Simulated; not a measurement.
**hcp Co(0001) / hcp Ru(0001) interface: transmission and 2AR**

Wanted: 2AR for the hcp Co(0001) / hcp Ru(0001) interface, at several levels. Experiment: current-perpendicular-to-plane resistances of sputtered multilayers at 4.2 K give 2AR* = 1 fΩ m² and a spin-asymmetry γ = -0.2 (J. Bass, CPP magnetoresistance of magnetic multilayers: a critical review, arXiv:1511.07387 (2015), Table 13). Those interfaces are textured, rough and intermixed over some layers.

Method: plane-wave DFT, PBE, PAW files, collinear spin; ballistic transport by layer matching (Landauer), zero bias, in the first sound run; inputs show where later runs differ.

### 1. Starting point

The cell holds 24 atoms: 12 Co and 12 Ru. Its edges and angles: a = 2.606 Å, b = 2.606 Å, c = 50.390 Å, α = 90.0°, β = 90.0°, γ = 120.0°. It derives from Co and Ru. Regions: Co, 12 atoms (12 Co); Ru, 12 atoms (12 Ru). The structure's axis is c.

### 2. Transmission: PBE

Both metals share one in-plane lattice, the mean of the two, each at its own atomic volume. The two leads are named in the middle of each metal, so that only one of the cell's two interfaces is crossed. The mesh across the current, 54×54, is finer than the density's, because channels open and close sharply across the zone. Energies from -0.27 to 0.27 eV in steps of 0.036 eV cover the slope of the Fermi function at 300 K, so the program can form a conductance.

input.yaml reads:

```yaml
crystal:
  lattice:
    - [2.6056, 0.0, 0.0]
    - [-1.3028, 2.2565157921, 0.0]
    - [0.0, 0.0, 50.3903564422]
  atoms:
    - { symbol: Co, position: [0.0, 0.0, 0.019845067], spin: 2.0 }
    - { symbol: Co, position: [0.3333333333, 0.6666666667, 0.0573605206], spin: 2.0 }
    - { symbol: Co, position: [0.0, 0.0, 0.0948759741], spin: 2.0 }
    - { symbol: Co, position: [0.3333333333, 0.6666666667, 0.1323914277], spin: 2.0 }
    - { symbol: Co, position: [0.0, 0.0, 0.1699068813], spin: 2.0 }
    - { symbol: Co, position: [0.3333333333, 0.6666666667, 0.2074223348], spin: 2.0 }
    - { symbol: Co, position: [0.0, 0.0, 0.2449377884], spin: 2.0 }
    - { symbol: Co, position: [0.3333333333, 0.6666666667, 0.282453242], spin: 2.0 }
    - { symbol: Co, position: [0.0, 0.0, 0.3199686956], spin: 2.0 }
    - { symbol: Co, position: [0.3333333333, 0.6666666667, 0.3574841491], spin: 2.0 }
    - { symbol: Co, position: [0.0, 0.0, 0.3949996027], spin: 2.0 }
    - { symbol: Co, position: [0.3333333333, 0.6666666667, 0.4325150563], spin: 2.0 }
    - { symbol: Ru, position: [0.0, 0.0, 0.4741817229] }
    - { symbol: Ru, position: [0.3333333333, 0.6666666667, 0.5199996027] }
    - { symbol: Ru, position: [0.0, 0.0, 0.5658174825] }
    - { symbol: Ru, position: [0.3333333333, 0.6666666667, 0.6116353622] }
    - { symbol: Ru, position: [0.0, 0.0, 0.657453242] }
    - { symbol: Ru, position: [0.3333333333, 0.6666666667, 0.7032711217] }
    - { symbol: Ru, position: [0.0, 0.0, 0.7490890015] }
    - { symbol: Ru, position: [0.3333333333, 0.6666666667, 0.7949068813] }
    - { symbol: Ru, position: [0.0, 0.0, 0.840724761] }
    - { symbol: Ru, position: [0.3333333333, 0.6666666667, 0.8865426408] }
    - { symbol: Ru, position: [0.0, 0.0, 0.9323605206] }
    - { symbol: Ru, position: [0.3333333333, 0.6666666667, 0.9781784003] }
magnetization:
  spin_polarized: true
kpoints:
  mp_grid: { grid: [16, 16, 1] }
hamiltonian:
  xc: pbe
scf:
  occupations: { method: fermi_dirac, width: 0.1 }
output:
  transmission:
    leads: [[5, 7], [17, 19]]
    kmesh: [54, 54]
    e_range: [-0.27, 0.27]
    de: 0.036
  write_potential: true
  write_density: true
  volumetric_format: npy
  elf: true
```

Command:

```console
$ dft run input.yaml --threads 4 --pin off --max-ram 15360MiB --backend cpu --events-out ev --progress --plain --runs-dir out
```

Numbers of over 12 decimals in the logs are rounded to 6 here.

The program printed:

```text
Engine: dft, aarch64-unknown-linux-gnu
Pseudopotentials: kind: paw
Pseudopotential: Co, paw, valence charge 17, recommended cutoff 420 eV (normal), Co.paw
Pseudopotential: Ru, paw, valence charge 16, recommended cutoff 420 eV (normal), Ru.paw
Functional definition: PBE
  parameter kappa = 0.804
  parameter beta = 0.066725
  exchange = pbe_x(kappa = kappa, mu = beta*pi^2/3)
  correlation = pbe_c(beta = beta)
Crystal: 24 atoms, lattice volume = 296.274 Å³
Basis set: ecut = 420 eV, 5935 PW (Γ)
Bands: 252, of which v1, the nominal top of the filled ones, is band 198 counted from 1 (197 counted from 0)
Symmetry: 12 space group operations
Space group: P-3m1 (ITA 164), of the structure as read, at distance tolerance 6.7e-5 Å
Magnetic group: BNS 164.85 (UNI 1315), of the structure as read, at distance tolerance 6.7e-5 Å
k-points: 30 of 256
Non-local potential: Co, projectors of the file, l = 0: 3, l = 1: 2, l = 2: 3, l = 3: 1
Non-local potential: Ru, projectors of the file, l = 0: 3, l = 1: 2, l = 2: 2, l = 3: 1
PAW form: soft (Blöchl's): semilocal exchange-correlation on the pseudo side does not see the compensation charge
PAW one-centre angular grid: Co, 590 points (default); XC on 64 Gauss nodes
PAW one-centre angular grid: Ru, 590 points (default); XC on 64 Gauss nodes
Initial density: superposition of atomic densities (chi_scale 0.1, normalization cell)
Starting moments: Σ|m| = 24 μB on 12 of 24 sites
Initial wavefunctions: pseudopotential atomic-orbital guess
Functional: x = pbe(κ = 0.804, μ = 0.219515), c = pbe(β = 0.066725)
SCF iter   1: F=—  HF=-132055.208097 eV  |F-HF|=—  |Δ(HF+E_count)|=         —  Δρ=6.39e-2 (↑6.39e-2 ↓6.10e-2)  dr2=7.15e2  dr2_m=9.54e-1  M=18.756 μB ∫|m|=19.855 μB  β_m=0.30  ethr=3.10e-3  ⟨swp⟩=4.7  Hψ=44753  notcnv=0  defer=653
Mixer restart at iter 1: flushing history
preconditioner: auto → Kerker (q_TF=auto, 2.863 Å⁻¹)  [metal: Δε(μ)=0.002 eV  Ē_g=6.748 eV  σ=0.100 eV  W_gap=0.00  n_scr=110 (ndim 8)  ℏωp=30.8 eV  f_vac=0.000  D(μ)=20.87/eV (n_scr^D=266)]
spin=Collinear: Kerker preconditioning applied to the charge; magnetization (m = ρ↑ − ρ↓) channel mixes plain (no charge-response kernel on spin).
SCF iter   2: F=—  HF=-132050.903280 eV  |F-HF|=—  |Δ(HF+E_count)|=    4.30e0  Δρ=4.14e-2 (↑3.77e-2 ↓4.14e-2)  dr2=6.86e2  dr2_m=4.32e-1  M=18.552 μB ∫|m|=19.880 μB  β_m=0.53  ethr=3.10e-3  ⟨swp⟩=2.2  Hψ=23714  notcnv=0  defer=951
SCF iter   3: F=—  HF=-132055.635209 eV  |F-HF|=—  |Δ(HF+E_count)|=    4.73e0  Δρ=1.47e-2 (↑1.36e-2 ↓1.47e-2)  dr2=4.48e1  dr2_m=3.25e-2  M=18.387 μB ∫|m|=20.274 μB  β_m=0.50  ethr=3.10e-3  ⟨swp⟩=2.3  Hψ=25134  notcnv=0  defer=951
SCF iter   4: F=—  HF=-132055.444160 eV  |F-HF|=—  |Δ(HF+E_count)|=   1.91e-1  Δρ=1.33e-2 (↑1.33e-2 ↓1.33e-2)  dr2=1.41e2  dr2_m=6.06e-3  M=18.165 μB ∫|m|=20.226 μB  β_m=0.43  ethr=3.10e-3  ⟨swp⟩=2.0  Hψ=18947  notcnv=0  defer=1011  recentre
SCF iter   5: F=—  HF=-132055.046205 eV  |F-HF|=—  |Δ(HF+E_count)|=   3.98e-1  Δρ=5.40e-3 (↑3.53e-3 ↓5.40e-3)  dr2=4.01e0  dr2_m=2.58e-2  M=18.435 μB ∫|m|=20.699 μB  β_m=0.56  ethr=3.10e-3  ⟨swp⟩=2.0  Hψ=16351  notcnv=0  defer=1011
SCF iter   6: F=—  HF=-132055.218445 eV  |F-HF|=—  |Δ(HF+E_count)|=   1.72e-1  Δρ=7.79e-3 (↑4.32e-3 ↓7.79e-3)  dr2=9.45e-1  dr2_m=5.20e-2  M=18.867 μB ∫|m|=21.083 μB  β_m=0.69  ethr=1.01e-3  ⟨swp⟩=2.0  Hψ=18558  notcnv=0  defer=1004
SCF iter   7: F=—  HF=-132055.344223 eV  |F-HF|=—  |Δ(HF+E_count)|=   1.26e-1  Δρ=6.67e-3 (↑6.67e-3 ↓5.42e-3)  dr2=1.46e0  dr2_m=5.12e-3  M=18.749 μB ∫|m|=20.993 μB  β_m=0.54  ethr=2.39e-4  ⟨swp⟩=2.0  Hψ=20998  notcnv=0  defer=1018
SCF iter   8: F=—  HF=-132055.282070 eV  |F-HF|=—  |Δ(HF+E_count)|=   6.22e-2  Δρ=1.87e-3 (↑1.87e-3 ↓1.38e-3)  dr2=3.85e-1  dr2_m=6.67e-4  M=18.828 μB ∫|m|=21.059 μB  β_m=0.67  ethr=2.39e-4  ⟨swp⟩=1.6  Hψ=17433  notcnv=0  defer=1010
SCF iter   9: F=—  HF=-132055.279917 eV  |F-HF|=—  |Δ(HF+E_count)|=   2.15e-3  Δρ=9.17e-4 (↑9.17e-4 ↓8.31e-4)  dr2=7.29e-2  dr2_m=8.50e-5  M=18.881 μB ∫|m|=21.124 μB  β_m=0.54  ethr=9.71e-5  ⟨swp⟩=1.0  Hψ=15196  notcnv=0  defer=1010
[...]
SCF iter  14: F=—  HF=-132055.279058 eV  |F-HF|=—  |Δ(HF+E_count)|=   1.12e-6  Δρ=4.11e-5 (↑2.04e-5 ↓4.11e-5)  dr2=3.65e-5  dr2_m=9.80e-7  M=18.895 μB ∫|m|=21.146 μB  β_m=0.60  ethr=1.19e-7  ⟨swp⟩=1.0  Hψ=15120  notcnv=0  defer=1007
SCF iter  15: F=—  HF=-132055.279058 eV  |F-HF|=—  |Δ(HF+E_count)|=   1.50e-7  Δρ=2.42e-5 (↑1.53e-5 ↓2.42e-5)  dr2=2.74e-5  dr2_m=1.09e-7  M=18.894 μB ∫|m|=21.146 μB  β_m=0.49  ethr=9.21e-9  ⟨swp⟩=1.5  Hψ=15707  notcnv=0  defer=1007
SCF iter  16: F=—  HF=-132055.279058 eV  |F-HF|=—  |Δ(HF+E_count)|=   3.30e-7  Δρ=6.89e-6 (↑5.37e-6 ↓6.89e-6)  dr2=8.14e-6  dr2_m=1.71e-8  M=18.894 μB ∫|m|=21.146 μB  β_m=0.53  ethr=6.91e-9  ⟨swp⟩=1.0  Hψ=15120  notcnv=0  defer=1007
SCF iter  17: F=—  HF=-132055.279058 eV  |F-HF|=—  |Δ(HF+E_count)|=   3.99e-8  Δρ=4.37e-6 (↑2.93e-6 ↓4.37e-6)  dr2=1.67e-6  dr2_m=6.78e-9  M=18.895 μB ∫|m|=21.147 μB  β_m=0.68  ethr=2.06e-9  ⟨swp⟩=1.0  Hψ=15120  notcnv=0  defer=1007
SCF iter  18: F=—  HF=-132055.279058 eV  |F-HF|=—  |Δ(HF+E_count)|=   3.32e-8  Δρ=5.06e-6 (↑3.95e-6 ↓5.06e-6)  dr2=2.20e-6  dr2_m=5.37e-9  M=18.895 μB ∫|m|=21.147 μB  β_m=0.53  ethr=4.21e-10  ⟨swp⟩=1.0  Hψ=15120  notcnv=0  defer=1007
SCF iter  19: F=—  HF=-132055.279058 eV  |F-HF|=—  |Δ(HF+E_count)|=   1.90e-8  Δρ=1.81e-6 (↑9.64e-7 ↓1.81e-6)  dr2=1.85e-7  dr2_m=1.23e-9  M=18.895 μB ∫|m|=21.147 μB  β_m=0.55  ethr=4.21e-10  ⟨swp⟩=1.0  Hψ=15120  notcnv=0  defer=1007
SCF iter  20: F=—  HF=-132055.279058 eV  |F-HF|=—  |Δ(HF+E_count)|=  5.53e-10  Δρ=1.45e-6 (↑7.67e-7 ↓1.45e-6)  dr2=2.50e-7  dr2_m=1.12e-9  M=18.894 μB ∫|m|=21.147 μB  β_m=0.50  ethr=4.66e-11  ⟨swp⟩=1.0  Hψ=15120  notcnv=0  defer=1007
SCF iter  21: F=—  HF=-132055.279058 eV  |F-HF|=—  |Δ(HF+E_count)|=   1.89e-9  Δρ=1.58e-6 (↑4.95e-7 ↓1.58e-6)  dr2=1.99e-7  dr2_m=1.08e-9  M=18.894 μB ∫|m|=21.147 μB  β_m=0.49  ethr=4.66e-11  ⟨swp⟩=1.0  Hψ=15120  notcnv=0  defer=1007
SCF iter  22: F=—  HF=-132055.279058 eV  |F-HF|=—  |Δ(HF+E_count)|=  3.78e-10  Δρ=1.65e-6 (↑6.81e-7 ↓1.65e-6)  dr2=4.88e-7  dr2_m=8.02e-10  M=18.895 μB ∫|m|=21.147 μB  β_m=0.63  ethr=4.66e-11  ⟨swp⟩=1.0  Hψ=15120  notcnv=0  defer=1007
SCF iter  23: F=-132055.279058 eV  HF=-132055.279058 eV  |F-HF|=7.34e-8  |Δ(HF+E_count)|=  1.46e-10  Δρ=1.42e-6 (↑6.60e-7 ↓1.42e-6)  dr2=7.44e-8  dr2_m=5.37e-10  M=18.894 μB ∫|m|=21.147 μB  ethr=2.53e-11  ⟨swp⟩=8.0  Hψ=46692  notcnv=0
SCF 1 converged in 23 iterations: F = -132055.279058 eV  dr2 = 7.44e-8
  greatest PAW one-centre occupation: 1.001 electrons in one spin orbital (limit 2), on the Co atom at site 6 (counted from 0), in its partial waves of l = 1
transmission: 2659 of 26558 steps passed
transmission: 5312 of 26558 steps passed
[...]
transmission: 26558 of 26558 steps passed
SCF converged after 23 iterations
Magnetization: 18.8945 μB (207.4472 up, 188.5528 down)
Absolute magnetization: 21.1582 μB (∫|ρ↑−ρ↓|, with the PAW one-centre terms)
Spin contamination: 1.1088 ħ² per cell (⟨S²⟩ above its minimum at these occupations)
Per-site moments (μB) at R_I (Å): [(1.487796, 0.996572), (1.689975, 0.996572), (1.688720, 0.996572), (1.691856, 0.996572), (1.690533, 0.996572), (1.691022, 0.996572), (1.691022, 0.996572), (1.690533, 0.996572), (1.691856, 0.996572), (1.688720, 0.996572), (1.689975, 0.996572), (1.487796, 0.996572), (-0.00704511, 1.065445), (-0.029319, 1.074810), (0.00300686, 1.074810), (-0.00682234, 1.074810), (0.00429835, 1.074810), (0.00182354, 1.074810), (0.00182354, 1.074810), (0.00429835, 1.074810), (-0.00682234, 1.074810), (0.00300686, 1.074810), (-0.029319, 1.074810), (-0.00704511, 1.065445)]
Free energy (F): -132055.279058 eV
Harris-Foulkes:  -132055.279058 eV  (|F-HF|=7.34e-8)
Internal energy: -132054.462097 eV  (E = F + TS)
E sigma→0 (E₀):  -132054.870577 eV
Entropy (-TS):   -0.816961 eV (-34.040 meV/atom)
Fermi energy:    21.124566 eV
--- Per-component energies (eV) ---
  E_band       = -3520.992360
  E_kinetic    = 11618.188109
  E_local      = -135033.075694  (includes V_loc(G=0)·N_el)
  E_nonlocal   = 9574.161813
  E_hartree    = 62090.219932
  E_xc         = -4194.562447
  E_vxc        = -5332.867017  (∫ρ·V_xc dr)
  E_paw        = -59714.182595  (= ΣΔE_a)
  E_vpaw       = -8527.914232  (= ΣTr[D̂ρ^β])
  E_aug_tail   = -0.001213  (compensation charges beyond the density's cutoff)
  E_ewald      = -16395.210003
  E_smearing   = -0.816961  (= −TS)
  E_closure    = -0.000000  (closes the sum)
  Σ components = -132055.279058   (vs F -132055.279058, Δ=0.00e0)
--- Band table (eV; the first three rows and the last of 60) ---
  k-point 0 ↑: bands = [... 194 lower, 19.7622, 19.8120, 19.8598, 19.9536, 19.9536, 20.1150, 20.1150, 20.2392, ... 50 higher]
  k-point 1 ↑: bands = [... 194 lower, 19.6082, 19.7523, 19.7840, 19.9132, 19.9403, 19.9452, 20.0072, 20.0626, ... 50 higher]
  k-point 2 ↑: bands = [... 194 lower, 19.5066, 19.5532, 19.5693, 19.5746, 19.5856, 19.6951, 19.7400, 19.8846, ... 50 higher]
  k-point 29 ↓: bands = [... 194 lower, 21.9887, 22.0341, 22.0717, 22.1065, 22.1135, 22.1239, 22.1340, 22.1565, ... 50 higher]
--- Transmission ---
  basis      : 55 plane waves across, 49 finite elements along
  points     : 271, standing for a mesh of 54 x 54
  filling    : by the input's occupations and mesh, since the crystals that have channels conduct as metals do. If one of these is a semiconductor, that mesh has misplaced its level
  energies   : 16 from -0.270000 to 0.270000 eV about the Fermi level, 0.036000 eV apart; the leads are filled to 0.000000 eV, and channels, transmission and decay are at 0.018000 eV
  crystal 0  : Co2, at the sites [5, 7], period 3.7808 Å, over 22.69 Å; its Hamiltonian steps by up to 5.3 meV
    offset         : up to 0.0000 Å between an atom of the period and one for which it stands
    filled         : 22.7 meV over the level at which it is neutral
    channels       : 6.423182e-1 up, 1.299726e0 down
    conductance    : 1.2802e15 S/m² at 300 K; may be off by some 0.0 % by where its bands' edges are placed, 1.0 % from the k-mesh, 0.6 % from the distance to neutral
    slowest decay  : 0.0291 /Å at (0.2778, 0.1852)
  crystal 1  : Ru2, at the sites [17, 19], period 4.6176 Å, over 27.71 Å; its Hamiltonian steps by up to 2.6 meV
    offset         : up to 0.0000 Å between an atom of the period and one for which it stands
    filled         : 0.3 meV under the level at which it is neutral
    channels       : 1.315501e0 up, 1.315501e0 down
    conductance    : 1.7074e15 S/m² at 300 K; may be off by some 0.0 % by where its bands' edges are placed, 2.2 % from the k-mesh, 0.0 % from the distance to neutral
    slowest decay  : 0.0085 /Å at (0.3148, 0.1296)
  junction   : crystal 0 to crystal 1, 12.09 to 32.67 Å
    transmission   : 3.275573e-1 up, 8.328100e-1 down
    conductance    : 7.5256e14 S/m² at 300 K (7.3806e14 on every other point, 7.5493e14 on every other energy)
    error estimate : 0.3 % from the energy spacing and 0.3 % from band edges of the leads and from resonances (wavevectors taken as independent; lower de), 2.3 % from the k-mesh, 9.7 % from the steps of its leads' Hamiltonians or their offsets (lay more layers), 0.2 % from the distance to neutral
    resistance     : 5.5254e-4 Ω µm² beyond half of each lead's own
```

The job ended after 15 min (4 threads of Arm Neoverse V1, shared host; peak memory 3.8 GiB).

This step gave:

* free energy: -132055.2791 eV
* energy at zero smearing: -132054.8706 eV
* Fermi energy: 21.12 eV
* magnetization: 18.89 μB
* absolute magnetization: 21.16 μB
* cell area: 5.880 Å²
* step of the lead's potential: 5.3 meV
* ballistic conductance of the lead: 1.28e15 S/m²
* estimated errors of the lead's conductance: 0, 1, 0.6 % (band edges, k-mesh, distance from neutral)
* lead conductance per cell: 0.9715 G₀
* step of the upper lead's potential: 2.6 meV
* ballistic conductance of the upper lead: 1.71e15 S/m²
* conductance of the junction: 7.53e14 S/m²
* junction conductance per cell: 0.5711 G₀
* estimated errors of the junction's conductance: 0.3, 0.3, 2.3, 9.7, 0.2 % (energy step, band edges, k-mesh, leads' steps, distance from neutral)
* area resistance that the stack adds (contact term taken off, spin by spin): 0.5525 fΩ m²

Per spin. Transmission, zone mean against energy, zero at the Fermi level:

```
energy (eV)   T up  T down
     -0.270  0.317   0.636
     -0.234  0.310   0.710
     -0.198  0.304   0.756
     -0.162  0.297   0.792
     -0.126  0.306   0.806
     -0.090  0.311   0.806
     -0.054  0.306   0.827
     -0.018  0.316   0.825
      0.018  0.328   0.833
      0.054  0.320   0.793
      0.090  0.318   0.791
      0.126  0.326   0.817
      0.162  0.375   0.835
      0.198  0.426   0.905
      0.234  0.459   0.914
      0.270  0.484   0.955
```

Per spin. Table of open channels, zone mean by energy, zero at the Fermi level:

```
energy (eV)  lead up  upper lead up  lead down  upper lead down
     -0.270    0.585           1.53       1.14             1.53
     -0.234    0.585           1.46       1.33             1.46
     -0.198    0.581           1.42       1.40             1.43
     -0.162    0.597           1.38       1.44             1.38
     -0.126    0.618           1.36       1.39             1.37
     -0.090    0.630           1.31       1.34             1.30
     -0.054    0.638           1.29       1.36             1.30
     -0.018    0.634           1.30       1.31             1.30
      0.018    0.642           1.32       1.30             1.32
      0.054    0.651           1.24       1.25             1.24
      0.090    0.653           1.21       1.26             1.21
      0.126    0.661           1.29       1.28             1.29
      0.162    0.681           1.45       1.24             1.44
      0.198    0.690           1.58       1.27             1.57
      0.234    0.681           1.64       1.25             1.64
      0.270    0.704           1.65       1.25             1.65
```

Transmission over k1 and k2. At -0.0180 eV from the Fermi level (the log's summary may quote the solved energy on the other side of it), spin up.

Ten even steps from '0' (0.00) to '9' (1.18), each cell a mean:
```
001210000000012000000000000000
039873000002379830000000000000
028852000000024784000000000000
014312000000001133210000000000
000000665444457610000000000000
000000488887788861000000000000
000000388777777786200000000000
000000387777667777740000100000
013000387776655667775100310000
037410487776543456777730237200
029721788776541235677886407840
004861157877653224667788213790
000152002777765545667787001350
000002000057777666677777000030
000000000003777777777787000000
000000000000168877777887000000
000000000000016888888888200000
000000000002221531111123312220
000000000000253110000000203530
000000000000048753100000338880
000000000000002675210000326860
000000000000000000000000000000
```
Columns: k1 (b1) from -0.5 to 0.481; rows upwards: k2 (b2) from -0.5 to 0.481.

Open channels over k1 and k2. At -0.0180 eV from the Fermi level (the log's summary may quote the solved energy on the other side of it), spin up.

Values, 12 rows by 16 columns, each cell a mean:
```
0.12 0.91 0.57 0.56 0.56 0.56 0.56 0.75 0.53 0.00 0.00 0.00 0.00 0.00 0.00 0.00
0.15 1.06 1.00 1.00 1.00 1.00 1.00 1.00 1.05 0.58 0.02 0.00 0.00 0.00 0.00 0.00
0.11 1.00 1.00 1.00 1.00 1.00 1.00 1.00 1.00 1.00 0.78 0.12 0.00 0.00 0.00 0.00
0.11 1.00 1.00 1.00 1.00 1.00 1.00 1.00 1.00 1.00 1.00 0.92 0.30 0.00 0.00 0.00
0.11 1.00 1.00 1.00 1.00 1.00 1.00 1.00 1.00 1.00 1.00 1.00 1.00 0.54 0.02 0.00
0.21 1.23 1.00 1.00 1.00 1.00 1.00 1.00 1.00 1.00 1.00 1.00 1.00 1.00 0.98 0.23
0.00 0.53 0.96 1.00 1.00 1.00 1.00 1.00 1.00 1.00 1.00 1.00 1.00 1.00 1.00 0.60
0.00 0.00 0.15 0.82 1.00 1.00 1.00 1.00 1.00 1.00 1.00 1.00 1.00 1.00 1.00 0.41
0.00 0.00 0.00 0.03 0.59 1.00 1.00 1.00 1.00 1.00 1.00 1.00 1.00 1.00 1.00 0.41
0.00 0.00 0.00 0.00 0.00 0.35 0.95 1.00 1.00 1.00 1.00 1.00 1.00 1.00 1.00 0.41
0.00 0.00 0.00 0.00 0.00 0.00 0.15 0.97 1.03 1.00 1.00 1.00 1.00 1.00 1.02 0.58
0.00 0.00 0.00 0.00 0.00 0.00 0.00 0.07 0.59 0.37 0.33 0.33 0.33 0.33 0.53 0.27
```
Columns: k1 (b1) from -0.5 to 0.481; rows upwards: k2 (b2) from -0.5 to 0.481.

Transmission over k1 and k2. At -0.0180 eV from the Fermi level (the log's summary may quote the solved energy on the other side of it), spin down.

Values, 12 rows by 16 columns, each cell a mean:
```
2.43 2.10 1.01 0.25 0.00 0.24 0.88 1.96 2.56 1.58 0.97 0.86 0.59 0.94 0.97 1.55
1.05 1.25 1.00 0.26 0.00 0.00 0.09 0.75 1.26 1.02 0.97 0.95 0.92 0.91 0.94 0.96
0.21 0.22 0.22 0.37 0.38 0.45 0.54 0.36 0.49 0.22 0.21 0.24 0.60 0.92 0.92 0.58
0.19 0.00 0.00 0.48 0.32 0.90 0.94 0.80 0.57 0.40 0.03 0.00 0.02 0.93 0.95 0.86
0.99 0.43 0.01 0.55 0.85 0.98 1.59 1.65 1.34 0.93 0.76 0.16 0.00 0.95 1.00 1.12
2.38 1.57 0.67 0.49 0.47 1.00 1.81 1.83 1.89 1.62 0.94 0.45 0.27 0.97 1.73 2.55
2.32 1.96 1.02 0.34 0.34 0.75 1.23 1.79 1.84 1.86 1.27 0.78 0.49 0.26 1.04 1.84
0.98 0.98 0.98 0.25 0.00 0.39 0.86 1.04 1.39 1.45 1.06 0.94 0.71 0.00 0.09 0.71
0.54 0.95 0.95 0.33 0.00 0.00 0.18 0.41 0.58 0.76 0.84 0.38 0.50 0.00 0.00 0.00
0.53 0.93 0.91 0.85 0.50 0.43 0.44 0.52 0.51 0.37 0.43 0.35 0.30 0.44 0.44 0.43
1.01 0.95 0.92 0.92 0.94 0.96 1.01 1.54 1.24 0.43 0.01 0.00 0.00 0.96 1.40 1.39
2.21 1.16 0.97 0.53 0.54 0.96 1.21 2.53 2.48 1.23 0.66 0.05 0.00 0.94 1.50 2.57
```
Columns: k1 (b1) from -0.5 to 0.481; rows upwards: k2 (b2) from -0.5 to 0.481.

Spin density in the ca plane at fractional y = 0.667, with atoms of Co and Ru within 0.2 Å of it.

Ten even steps from '0' (0.0 e/Å³) to '9' (3.9 e/Å³), each cell a mean:
```
00000000000000000000000000000000000000000000
00000000000000000000000000000000000000000000
00000000000000000000000000000000000000000000
00000000110000000001000000000000000000000000
00000001791000000039300000000000000000000000
00000001792000000039400000000000000000000000
00000000220000000012100000000000000000000000
00000000000000000000000000000000000000000000
```
Columns run along c (16.0 Å, from fractional 0.29 to 0.61 of the cell), rows up along a (2.6 Å). Atoms in or near the plane, at fractional coordinates: Co at (0.36, 0.33), Co at (0.43, 0.33), Ru at (0.52, 0.33), Ru at (0.61, 0.33).

(Part 1 of 3 ends here.)

[Logs are printed without paths, hosts, clocks, repeated set-up lines and the standing remarks that a program may print on its own settings, such as how far it seeks lower states.]

[Hosts, paths, dates, database ids (printed as entryN), source tags and the programs' standing remarks are cut or masked in the printed files.]
